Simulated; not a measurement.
## Collinear magnetic orders of EuF2

A self-consistent run ends on one state, which hangs on the start. Several orders of EuF2 are therefore started and their energies compared.

Program: an electronic-structure code. Level of theory: PBEsol with U = 6 eV on Eu f; plane-wave spin-polarised DFT, collinear, default PAW files, self-consistent single point. Results are calculated unless marked as measured.

The database entry behind the starting cell is an old determination (1938), so it need not match the best structure at ambient conditions.

## 1. The structure

It takes space group Fm-3m (No. 225, cubic). Conventional cell: a = 5.796 Å, b = 5.796 Å, c = 5.796 Å, α = 90.00°, β = 90.00°, γ = 90.00°. Nearest to Eu lie 8 F at 2.51 Å. Nearest to F lie 4 Eu at 2.51 Å. Farther neighbours and most contacts between anions are not listed.

## 2. Order 1, typed as ferro +

A self-consistent run from these starting moments shows which magnetic state they lead to.

All moments start parallel, the simplest order.

Input file input.yaml:

```yaml
crystal:
  lattice:
    - [0.0, 2.898, 2.898]
    - [2.898, 0.0, 2.898]
    - [2.898, 2.898, 0.0]
  atoms:
    - { symbol: Eu, position: [0.0, 0.0, 0.0], spin: 7.0 }
    - { symbol: F, position: [0.25, 0.25, 0.25] }
    - { symbol: F, position: [0.75, 0.75, 0.75] }
magnetization:
  spin_polarized: true
kpoints:
  mp_grid: { grid: [10, 10, 10] }
hamiltonian:
  xc: pbesol
  hubbard:
    sites: [{ species: Eu, l: f, u_eff: 6.0 }]
    projectors: ortho-atomic
scf:
  occupations: { method: fermi_dirac, width: 0.1 }
  lower_state_search: "off"
checkpoint:
  write: ground.run
  compress: false
  write_wavefunctions: false
  write_every: 100000
```

Command:

```sh
dft run input.yaml --threads 4 --pin off --max-ram 8192MiB --backend cpu --events-out ev --progress --plain --runs-dir out
```

Numbers of over 12 decimals in the logs are rounded to 6 here.

Log:

```text
Engine: dft, aarch64-unknown-linux-gnu
Pseudopotentials: kind: paw
Pseudopotential: Eu, paw, valence charge 17, recommended cutoff 420 eV (normal), Eu.paw
Pseudopotential: F, paw, valence charge 7, recommended cutoff 420 eV (normal), F.paw
Functional definition: PBEsol
  exchange = pbesol_x
  correlation = pbesol_c
Crystal: 3 atoms, lattice volume = 48.677 Å³
Basis set: ecut = 420 eV, 941 PW (Γ)
Bands: 23, of which v1, the nominal top of the filled ones, is band 16 counted from 1 (15 counted from 0)
Symmetry: 48 space group operations
Space group: Fm-3m (ITA 225), of the structure as read, at distance tolerance 3.7e-5 Å
Magnetic group: BNS 225.116 (UNI 1618), of the structure as read, at distance tolerance 3.7e-5 Å
k-points: 47 of 1000
Non-local potential: Eu, projectors of the file, l = 0: 3, l = 1: 2, l = 2: 2, l = 3: 3
Non-local potential: F, projectors of the file, l = 0: 2, l = 1: 2, l = 2: 1
PAW form: soft (Blöchl's): semilocal exchange-correlation on the pseudo side does not see the compensation charge
PAW frozen core: Eu, regenerated for the run's functional, and the local potential with it (the file was generated under x = pbe(κ = 0.804, μ = 0.219515), c = pbe(β = 0.066725))
PAW frozen core: F, regenerated for the run's functional, and the local potential with it (the file was generated under x = pbe(κ = 0.804, μ = 0.219515), c = pbe(β = 0.066725))
PAW one-centre angular grid: Eu, 590 points (default); XC on 64 Gauss nodes
PAW one-centre angular grid: F, 110 points (default); XC on 64 Gauss nodes
Initial density: superposition of atomic densities (chi_scale 0.1, normalization cell)
Starting moments: Σ|m| = 7 μB on 1 of 3 sites
Initial wavefunctions: pseudopotential atomic-orbital guess
Functional: x = pbesol(κ = 0.804, μ = 0.123457), c = pbesol(β = 0.046)
SCF iter   1: F=—  HF=-10269.884932 eV  |F-HF|=—  |Δ(HF+E_count)|=         —  Δρ=3.03e-1 (↑3.03e-1 ↓2.26e-1)  dr2=5.51e0  dr2_m=3.04e1  M=7.000 μB ∫|m|=7.182 μB  β_m=1.00  ethr=3.10e-3  ⟨swp⟩=5.1  Hψ=8030  notcnv=0
preconditioner: auto → none  [insulator: Δε(μ)=4.285 eV  Ē_g=16.196 eV  σ=0.100 eV  W_gap=1.00  n_scr=14 (ndim 8)  ℏωp=28.7 eV  f_vac=0.000  D(μ)=0.00/eV (n_scr^D=0)  ε∞_Penn≈4.1]
SCF iter   2: F=—  HF=-10262.282369 eV  |F-HF|=—  |Δ(HF+E_count)|=    7.60e0  Δρ=4.67e-2 (↑4.67e-2 ↓2.44e-2)  dr2=5.76e-1  dr2_m=4.64e-1  M=7.000 μB ∫|m|=7.106 μB  β_m=1.00  ethr=3.10e-3  ⟨swp⟩=3.5  Hψ=6219  notcnv=0  defer=99
SCF iter   3: F=—  HF=-10264.708609 eV  |F-HF|=—  |Δ(HF+E_count)|=    2.43e0  Δρ=1.43e-2 (↑1.43e-2 ↓9.13e-3)  dr2=1.19e-1  dr2_m=1.36e-2  M=7.000 μB ∫|m|=7.086 μB  β_m=1.00  ethr=1.86e-3  ⟨swp⟩=3.8  Hψ=5805  notcnv=0  defer=140
SCF iter   4: F=—  HF=-10267.969153 eV  |F-HF|=—  |Δ(HF+E_count)|=    3.26e0  Δρ=5.29e-3 (↑5.29e-3 ↓4.60e-3)  dr2=1.45e-3  dr2_m=1.05e-2  M=7.000 μB ∫|m|=7.077 μB  β_m=0.30  ethr=3.84e-4  ⟨swp⟩=3.1  Hψ=4527  notcnv=0  defer=143
SCF iter   5: F=—  HF=-10269.549495 eV  |F-HF|=—  |Δ(HF+E_count)|=    1.58e0  Δρ=6.26e-3 (↑3.34e-3 ↓6.26e-3)  dr2=3.83e-3  dr2_m=9.60e-3  M=7.000 μB ∫|m|=7.072 μB  β_m=0.30  ethr=4.68e-6  ⟨swp⟩=2.9  Hψ=5170  notcnv=0  defer=144
SCF iter   6: F=—  HF=-10270.220358 eV  |F-HF|=—  |Δ(HF+E_count)|=   6.71e-1  Δρ=6.04e-3 (↑3.00e-3 ↓6.04e-3)  dr2=4.47e-3  dr2_m=8.28e-3  M=7.000 μB ∫|m|=7.069 μB  β_m=0.30  ethr=4.68e-6  ⟨swp⟩=2.5  Hψ=4591  notcnv=0  defer=144
SCF iter   7: F=—  HF=-10270.565382 eV  |F-HF|=—  |Δ(HF+E_count)|=   3.45e-1  Δρ=6.39e-3 (↑6.39e-3 ↓3.49e-3)  dr2=4.24e-3  dr2_m=1.07e-2  M=7.000 μB ∫|m|=7.065 μB  β_m=0.30  ethr=4.68e-6  ⟨swp⟩=3.5  Hψ=5012  notcnv=0  defer=145
SCF iter   8: F=—  HF=-10270.718541 eV  |F-HF|=—  |Δ(HF+E_count)|=   1.53e-1  Δρ=4.63e-3 (↑4.63e-3 ↓2.83e-3)  dr2=1.33e-3  dr2_m=6.13e-3  M=7.000 μB ∫|m|=7.065 μB  β_m=0.30  ethr=4.68e-6  ⟨swp⟩=2.1  Hψ=4116  notcnv=0  defer=143
SCF iter   9: F=—  HF=-10270.795061 eV  |F-HF|=—  |Δ(HF+E_count)|=   7.65e-2  Δρ=2.70e-3 (↑2.33e-3 ↓2.70e-3)  dr2=8.00e-5  dr2_m=2.81e-3  M=7.000 μB ∫|m|=7.065 μB  β_m=0.30  ethr=4.28e-6  ⟨swp⟩=2.3  Hψ=3892  notcnv=0  defer=143
Mixer restart at iter 9: flushing history
spin-set hold released at iteration 9 (site moments contracting): the magnetisation degrees of freedom join the quasi-Newton model from the next iteration; the mixer history was flushed
SCF iter  10: F=—  HF=-10270.832039 eV  |F-HF|=—  |Δ(HF+E_count)|=   3.70e-2  Δρ=2.19e-3 (↑2.01e-3 ↓2.19e-3)  dr2=1.62e-5  dr2_m=1.96e-3  M=7.000 μB ∫|m|=7.064 μB  β_m=0.63  ethr=2.58e-7  ⟨swp⟩=3.0  Hψ=4272  notcnv=0  defer=143
SCF iter  11: F=—  HF=-10270.869713 eV  |F-HF|=—  |Δ(HF+E_count)|=   3.77e-2  Δρ=5.11e-4 (↑3.90e-4 ↓5.11e-4)  dr2=1.66e-5  dr2_m=8.76e-5  M=7.000 μB ∫|m|=7.063 μB  β_m=0.78  ethr=5.22e-8  ⟨swp⟩=3.1  Hψ=5107  notcnv=0  defer=143
SCF iter  12: F=—  HF=-10270.869829 eV  |F-HF|=—  |Δ(HF+E_count)|=   1.16e-4  Δρ=4.27e-4 (↑4.27e-4 ↓1.84e-4)  dr2=9.72e-5  dr2_m=1.97e-5  M=7.000 μB ∫|m|=7.063 μB  β_m=0.65  ethr=5.22e-8  ⟨swp⟩=2.7  Hψ=4183  notcnv=0  defer=144
SCF iter  13: F=—  HF=-10270.869792 eV  |F-HF|=—  |Δ(HF+E_count)|=   3.64e-5  Δρ=1.04e-4 (↑7.44e-5 ↓1.04e-4)  dr2=8.48e-6  dr2_m=9.07e-7  M=7.000 μB ∫|m|=7.063 μB  β_m=0.59  ethr=5.22e-8  ⟨swp⟩=2.5  Hψ=3726  notcnv=0  defer=144
SCF iter  14: F=—  HF=-10270.869791 eV  |F-HF|=—  |Δ(HF+E_count)|=   1.38e-6  Δρ=2.17e-5 (↑1.51e-5 ↓2.17e-5)  dr2=3.74e-7  dr2_m=2.24e-8  M=7.000 μB ∫|m|=7.063 μB  β_m=0.48  ethr=2.73e-8  ⟨swp⟩=2.0  Hψ=3093  notcnv=0  defer=144
SCF iter  15: F=-10270.869791 eV  HF=-10270.869791 eV  |F-HF|=2.82e-9  |Δ(HF+E_count)|=   8.80e-8  Δρ=4.41e-6 (↑1.94e-6 ↓4.41e-6)  dr2=2.91e-9  dr2_m=3.81e-9  M=7.000 μB ∫|m|=7.063 μB  ethr=3.23e-10  ⟨swp⟩=5.8  Hψ=9855  notcnv=0
SCF 1 converged in 15 iterations: F = -10270.869791 eV  dr2 = 2.91e-9
  greatest PAW one-centre occupation: 1.000 electrons in one spin orbital (limit 2), on the Eu atom at site 0 (counted from 0), in its partial waves of l = 0
SCF converged after 15 iterations
Magnetization: 7.0000 μB (19.0000 up, 12.0000 down)
Absolute magnetization: 7.0634 μB (∫|ρ↑−ρ↓|, with the PAW one-centre terms)
Spin contamination: 0.0053 ħ² per cell (⟨S²⟩ above its minimum at these occupations)
Per-site moments (μB) at R_I (Å): [(6.774914, 1.035268), (-0.00625971, 1.035268), (-0.00625971, 1.035268)]
Free energy (F): -10270.869791 eV
Harris-Foulkes:  -10270.869791 eV  (|F-HF|=2.82e-9)
Internal energy: -10270.869788 eV  (E = F + TS)
E sigma→0 (E₀):  -10270.869789 eV
Entropy (-TS):   -0.000002 eV (-0.001 meV/atom)
Fermi energy:    10.531269 eV
--- Per-component energies (eV) ---
  E_band       = -50.616921
  E_kinetic    = 761.843517
  E_local      = -3031.232430  (includes V_loc(G=0)·N_el)
  E_nonlocal   = 636.628724
  E_hartree    = 1185.852887
  E_xc         = -332.453914
  E_vxc        = -404.288758  (∫ρ·V_xc dr)
  E_hubbard    = 0.116880  (on-site DFT+U / exact-exchange correction)
  E_vhub       = -20.768015  (the Hubbard potential's part of the band-sum identity)
  E_paw        = -6681.368042  (= ΣΔE_a)
  E_vpaw       = -364.506691  (= ΣTr[D̂ρ^β])
  E_aug_tail   = 0.004112  (compensation charges beyond the density's cutoff)
  E_ewald      = -2810.933238
  E_core_change = 0.671716  (= ΣΔE_core)
  E_smearing   = -0.000002  (= −TS)
  E_closure    = -0.000000  (closes the sum)
  Σ components = -10270.869791   (vs F -10270.869791, Δ=0.00e0)
Occupation matrices written to <dir>
```

It took 2.9 s on 4 threads of Arm Neoverse V1, shared host; peak memory 0.39 GiB; 9.7 s of CPU time.

The column dr2 measures how far the density is from self-consistency, as an energy; F and HF (Harris–Foulkes) agree once it is small.

Site moment by atom:

| atom | site moment (μB) |
| --- | --- |
| Eu1 | 6.77 |
| F2 | -0.01 |
| F3 | -0.01 |

The run ends ferromagnetic, with moments up to 6.77 μB.

## 3. Start 2: antiferro q=(0,1/2,1/2) +−

Wavevectors q are in fractions of the reciprocal vectors of the first cell as typed.

Opposed moments come next; the k mesh has the same density, so that energies compare.

The cell is doubled to 6 atoms to hold this order.

input.yaml, the sections that differ from step 2:

```yaml
crystal:
  lattice:
    - [0.0, 2.898, 2.898]
    - [5.796, 0.0, 5.796]
    - [5.796, 2.898, 2.898]
  atoms:
    - { symbol: Eu, position: [0.0, 0.0, 0.0], spin: 7.0 }
    - { symbol: Eu, position: [0.0, 0.5, 0.0], spin: -7.0 }
    - { symbol: F, position: [0.25, 0.0, 0.25] }
    - { symbol: F, position: [0.25, 0.5, 0.25] }
    - { symbol: F, position: [0.75, 0.0, 0.75] }
    - { symbol: F, position: [0.75, 0.5, 0.75] }
kpoints:
  mp_grid: { grid: [10, 5, 10] }
# magnetization, hamiltonian, scf, checkpoint: as in step 2
```

Log:

```text
basis.fft_grid_basis auto: the FFT boxes are laid along the combinations [[1, 0, 0], [0, 1, -1], [-1, 0, 1]] of the cell's own vectors, 4.098, 4.098 and 5.796 Å long. The dense box has 30×30×40 points. Along the cell's own vectors, as sized, it would have 30×60×48, 2.40 times as many. basis.fft_grid_basis: typed keeps the cell's own vectors: state it where this run's energies or levels are differenced outside the engine with another run's, or held beside a run that keeps those vectors.
[...]
Crystal: 6 atoms, lattice volume = 97.354 Å³
Basis set: ecut = 420 eV, 1891 PW (Γ), FFT grids on a1, a2−a3, −a1+a3
Bands: 46, of which v1, the nominal top of the filled ones, is band 31 counted from 1 (30 counted from 0)
Symmetry: 16 space group operations
[...]
k-points: 63 of 500
[...]
Starting moments: Σ|m| = 14 μB on 2 of 6 sites
Starting magnetic order: antiferromagnet; a translation exchanges its spin sublattices: spin-degenerate at every k-point
[...]
SCF iter   1: F=—  HF=-20539.987482 eV  |F-HF|=—  |Δ(HF+E_count)|=         —  Δρ=2.67e-1 (↑2.67e-1 ↓2.67e-1)  dr2=1.10e1  dr2_m=6.08e1  M=0.000 μB ∫|m|=14.206 μB  β_m=1.00  ethr=3.10e-3  ⟨swp⟩=5.1  Hψ=10951  notcnv=0  defer=7
[...]
spin=Collinear: Resta preconditioning applied to the charge; magnetization (m = ρ↑ − ρ↓) channel mixes plain (no charge-response kernel on spin).
SCF iter   2: F=—  HF=-20524.503824 eV  |F-HF|=—  |Δ(HF+E_count)|=    1.55e1  Δρ=4.55e-2 (↑4.55e-2 ↓4.55e-2)  dr2=2.90e0  dr2_m=1.22e0  M=0.000 μB ∫|m|=14.129 μB  β_m=1.00  ethr=3.10e-3  ⟨swp⟩=3.0  Hψ=8124  notcnv=0  defer=505
[...]
SCF iter  13: F=-20541.740485 eV  HF=-20541.740485 eV  |F-HF|=1.67e-8  |Δ(HF+E_count)|=   1.94e-6  Δρ=2.89e-6 (↑2.89e-6 ↓2.89e-6)  dr2=1.01e-8  dr2_m=3.96e-9  M=0.000 μB ∫|m|=14.071 μB  ethr=1.61e-10  ⟨swp⟩=14.1  Hψ=16838  notcnv=0
SCF 1 converged in 13 iterations: F = -20541.740485 eV  dr2 = 1.01e-8
[...]
SCF converged after 13 iterations
Magnetization: 0.0000 μB (31.0000 up, 31.0000 down)
Absolute magnetization: 14.0730 μB (∫|ρ↑−ρ↓|, with the PAW one-centre terms)
[...]
Per-site moments (μB) at R_I (Å): [(6.774702, 1.035268), (-6.774702, 1.035268), (9.061701406536354e-17, 1.035268), (-8.677337707407054e-17, 1.035268), (6.728209016656502e-17, 1.035268), (-2.1210890845373837e-16, 1.035268)]
Free energy (F): -20541.740485 eV
[...]
Internal energy: -20541.740482 eV  (E = F + TS)
E sigma→0 (E₀):  -20541.740483 eV
Entropy (-TS):   -0.000003 eV (-0.000 meV/atom)
Fermi energy:    10.589315 eV
[...]
Occupation matrices written to <dir>
```

Elapsed: 7.2 s, on 4 threads; peak memory 0.75 GiB.

Site moment by atom:

| atom | site moment (μB) |
| --- | --- |
| Eu1 | 6.77 |
| Eu2 | -6.77 |
| F3 | 0.00 |
| F4 | 0.00 |
| F5 | 0.00 |
| F6 | 0.00 |

The run ends antiferromagnetic, with moments up to 6.77 μB, 0.151 meV an atom below the first run in free energy.

## 4. Start 3: antiferro q=(0,0,1/2) +−

A self-consistent run from these starting moments shows which magnetic state they lead to.

This order needs a doubled cell of 6 atoms.

This run holds the same structure in another cell (b 8.197 → 4.098 Å, c 7.099 → 8.197 Å, α 30.0 → 60.0°, β 54.7 → 60.0°).

input.yaml, the sections that differ from step 3:

```yaml
crystal:
  lattice:
    - [0.0, 2.898, 2.898]
    - [2.898, 0.0, 2.898]
    - [5.796, 5.796, 0.0]
  atoms:
    - { symbol: Eu, position: [0.0, 0.0, 0.0], spin: 7.0 }
    - { symbol: Eu, position: [0.0, 0.0, 0.5], spin: -7.0 }
    - { symbol: F, position: [0.25, 0.25, 0.125] }
    - { symbol: F, position: [0.25, 0.25, 0.625] }
    - { symbol: F, position: [0.75, 0.75, 0.375] }
    - { symbol: F, position: [0.75, 0.75, 0.875] }
kpoints:
  mp_grid: { grid: [10, 10, 5] }
# magnetization, hamiltonian, scf, checkpoint: as in step 3
```

Log:

```text
[...]
Crystal: 6 atoms, lattice volume = 97.354 Å³
Basis set: ecut = 420 eV, 1901 PW (Γ)
Bands: 46, of which v1, the nominal top of the filled ones, is band 31 counted from 1 (30 counted from 0)
Symmetry: 12 space group operations
[...]
k-points: 58 of 500
[...]
Starting moments: Σ|m| = 14 μB on 2 of 6 sites
[...]
Per-site moments (μB) at R_I (Å): [(6.774724, 1.035268), (-6.774724, 1.035268), (-0.00316823, 1.035268), (0.00316823, 1.035268), (0.00316823, 1.035268), (-0.00316823, 1.035268)]
Free energy (F): -20541.740435 eV
[...]
Internal energy: -20541.740433 eV  (E = F + TS)
E sigma→0 (E₀):  -20541.740434 eV
Entropy (-TS):   -0.000003 eV (-0.000 meV/atom)
Fermi energy:    10.589203 eV
[...]
Occupation matrices written to <dir>
[key lines of the parts left out:]
SCF converged after 13 iterations
Magnetization: 0.0000 μB (31.0000 up, 31.0000 down)
```

Run time: 6.4 s. Hardware: 4 threads; peak memory 0.73 GiB; 24 s of CPU time.

Site moment by atom:

| atom | site moment (μB) |
| --- | --- |
| Eu1 | 6.77 |
| Eu2 | -6.77 |
| F3 | 0.00 |
| F4 | 0.00 |
| F5 | 0.00 |
| F6 | 0.00 |

The run ends antiferromagnetic, with moments up to 6.77 μB, 0.142 meV an atom below the first run in free energy.

## 5. The states side by side

Lowest of the starts tried; no proof of the ground state. Ranking, by row:

| typed order | final state | order kept | energy over the lowest (meV an atom) | energy (meV a magnetic atom) | largest moment (μB) | net moment (μB a cell) | atoms |
| --- | --- | --- | --- | --- | --- | --- | --- |
| antiferro q=(0,1/2,1/2) +- | antiferromagnetic | yes | 0 | 0 | 6.775 | 0 | 6 |
| antiferro q=(0,0,1/2) +- | antiferromagnetic | yes | 0.008 | 0.025 | 6.775 | 0 | 6 |
| ferro + | ferromagnetic | yes | 0.151 | 0.452 | 6.775 | 7 | 3 |

## 6. Against a Heisenberg model

Couplings from a run on the lowest state (constrained moments), the nearest shells, then any above a tenth of the largest J:

| pair | distance (Å) | mean J (meV) | range within the shell (meV) |
| --- | --- | --- | --- |
| Eu–Eu | 4.10 | -0.0286 | 0.048 |
| Eu–Eu | 5.80 | -0.00463 | 0 |
| Eu–Eu | 7.10 | 9.0e-5 | 0 |
| Eu–Eu | 8.20 | 1.1e-4 | 0 |
| Eu–Eu | 9.16 | 1.0e-5 | 0 |
| Eu–Eu | 10.04 | 4.0e-5 | 0 |

With E = −Σ J e·e over ordered pairs, summed pair by pair out to 10.84 Å, the orders cost (meV a magnetic atom):

| typed order | self-consistent | from the couplings |
| --- | --- | --- |
| antiferro q=(0,1/2,1/2) +- | 0.0 | 0.0 |
| antiferro q=(0,0,1/2) +- | 0.0 | 0.3 |
| ferro + | 0.5 | 0.7 |

## 7. What came out

```json
{
  "lowest state found": "antiferromagnetic (typed antiferro q=(0,1/2,1/2) +−)",
  "largest site moment in that state": "6.77 μB",
  "net moment a cell in that state": "0 μB",
  "next state": "antiferromagnetic, 0.0246 meV a magnetic atom higher"
}
```

**Reading.** Of the runs that finished, the antiferromagnetic state from the start «antiferro q=(0,1/2,1/2) +−» lies lowest, with moments up to 6.77 μB, 0.025 meV a magnetic atom below the next, another antiferromagnetic state. The two lowest states lie so close that the mesh, the functional or spin–orbit coupling could swap them. The moments on Eu change by no more than 1 % between the orders, so they keep their size. The couplings rank the orders as the self-consistent runs do; the largest miss is 0.287 meV, on an order at 0.0246 meV.

To bear in mind: Only 3 distinct end states were reached, which is no proof of the ground state: further patterns and wavevectors are not in the ranking. The cell is a database entry; whether it is the phase that this substance takes at low temperature was not checked, so the results belong to this structure alone. The program's own search for lower states was off in the run that this rests on. The 4f shell is half filled, so it carries no orbital moment to first order.

[Logs and program files are shortened in this print: banners, set-up blocks, solver, clock and traceback lines can be left out without a mark of their own.]

[Logs are printed without paths, hosts, clocks, repeated set-up lines and the standing remarks that a program may print on its own settings, such as how far it seeks lower states.]

[Hosts, paths, dates, database ids (printed as entryN), source tags and the programs' standing remarks are cut or masked in the printed files.]

[Where a cell is said to come from a database of computed structures, the database is the Materials Project.]
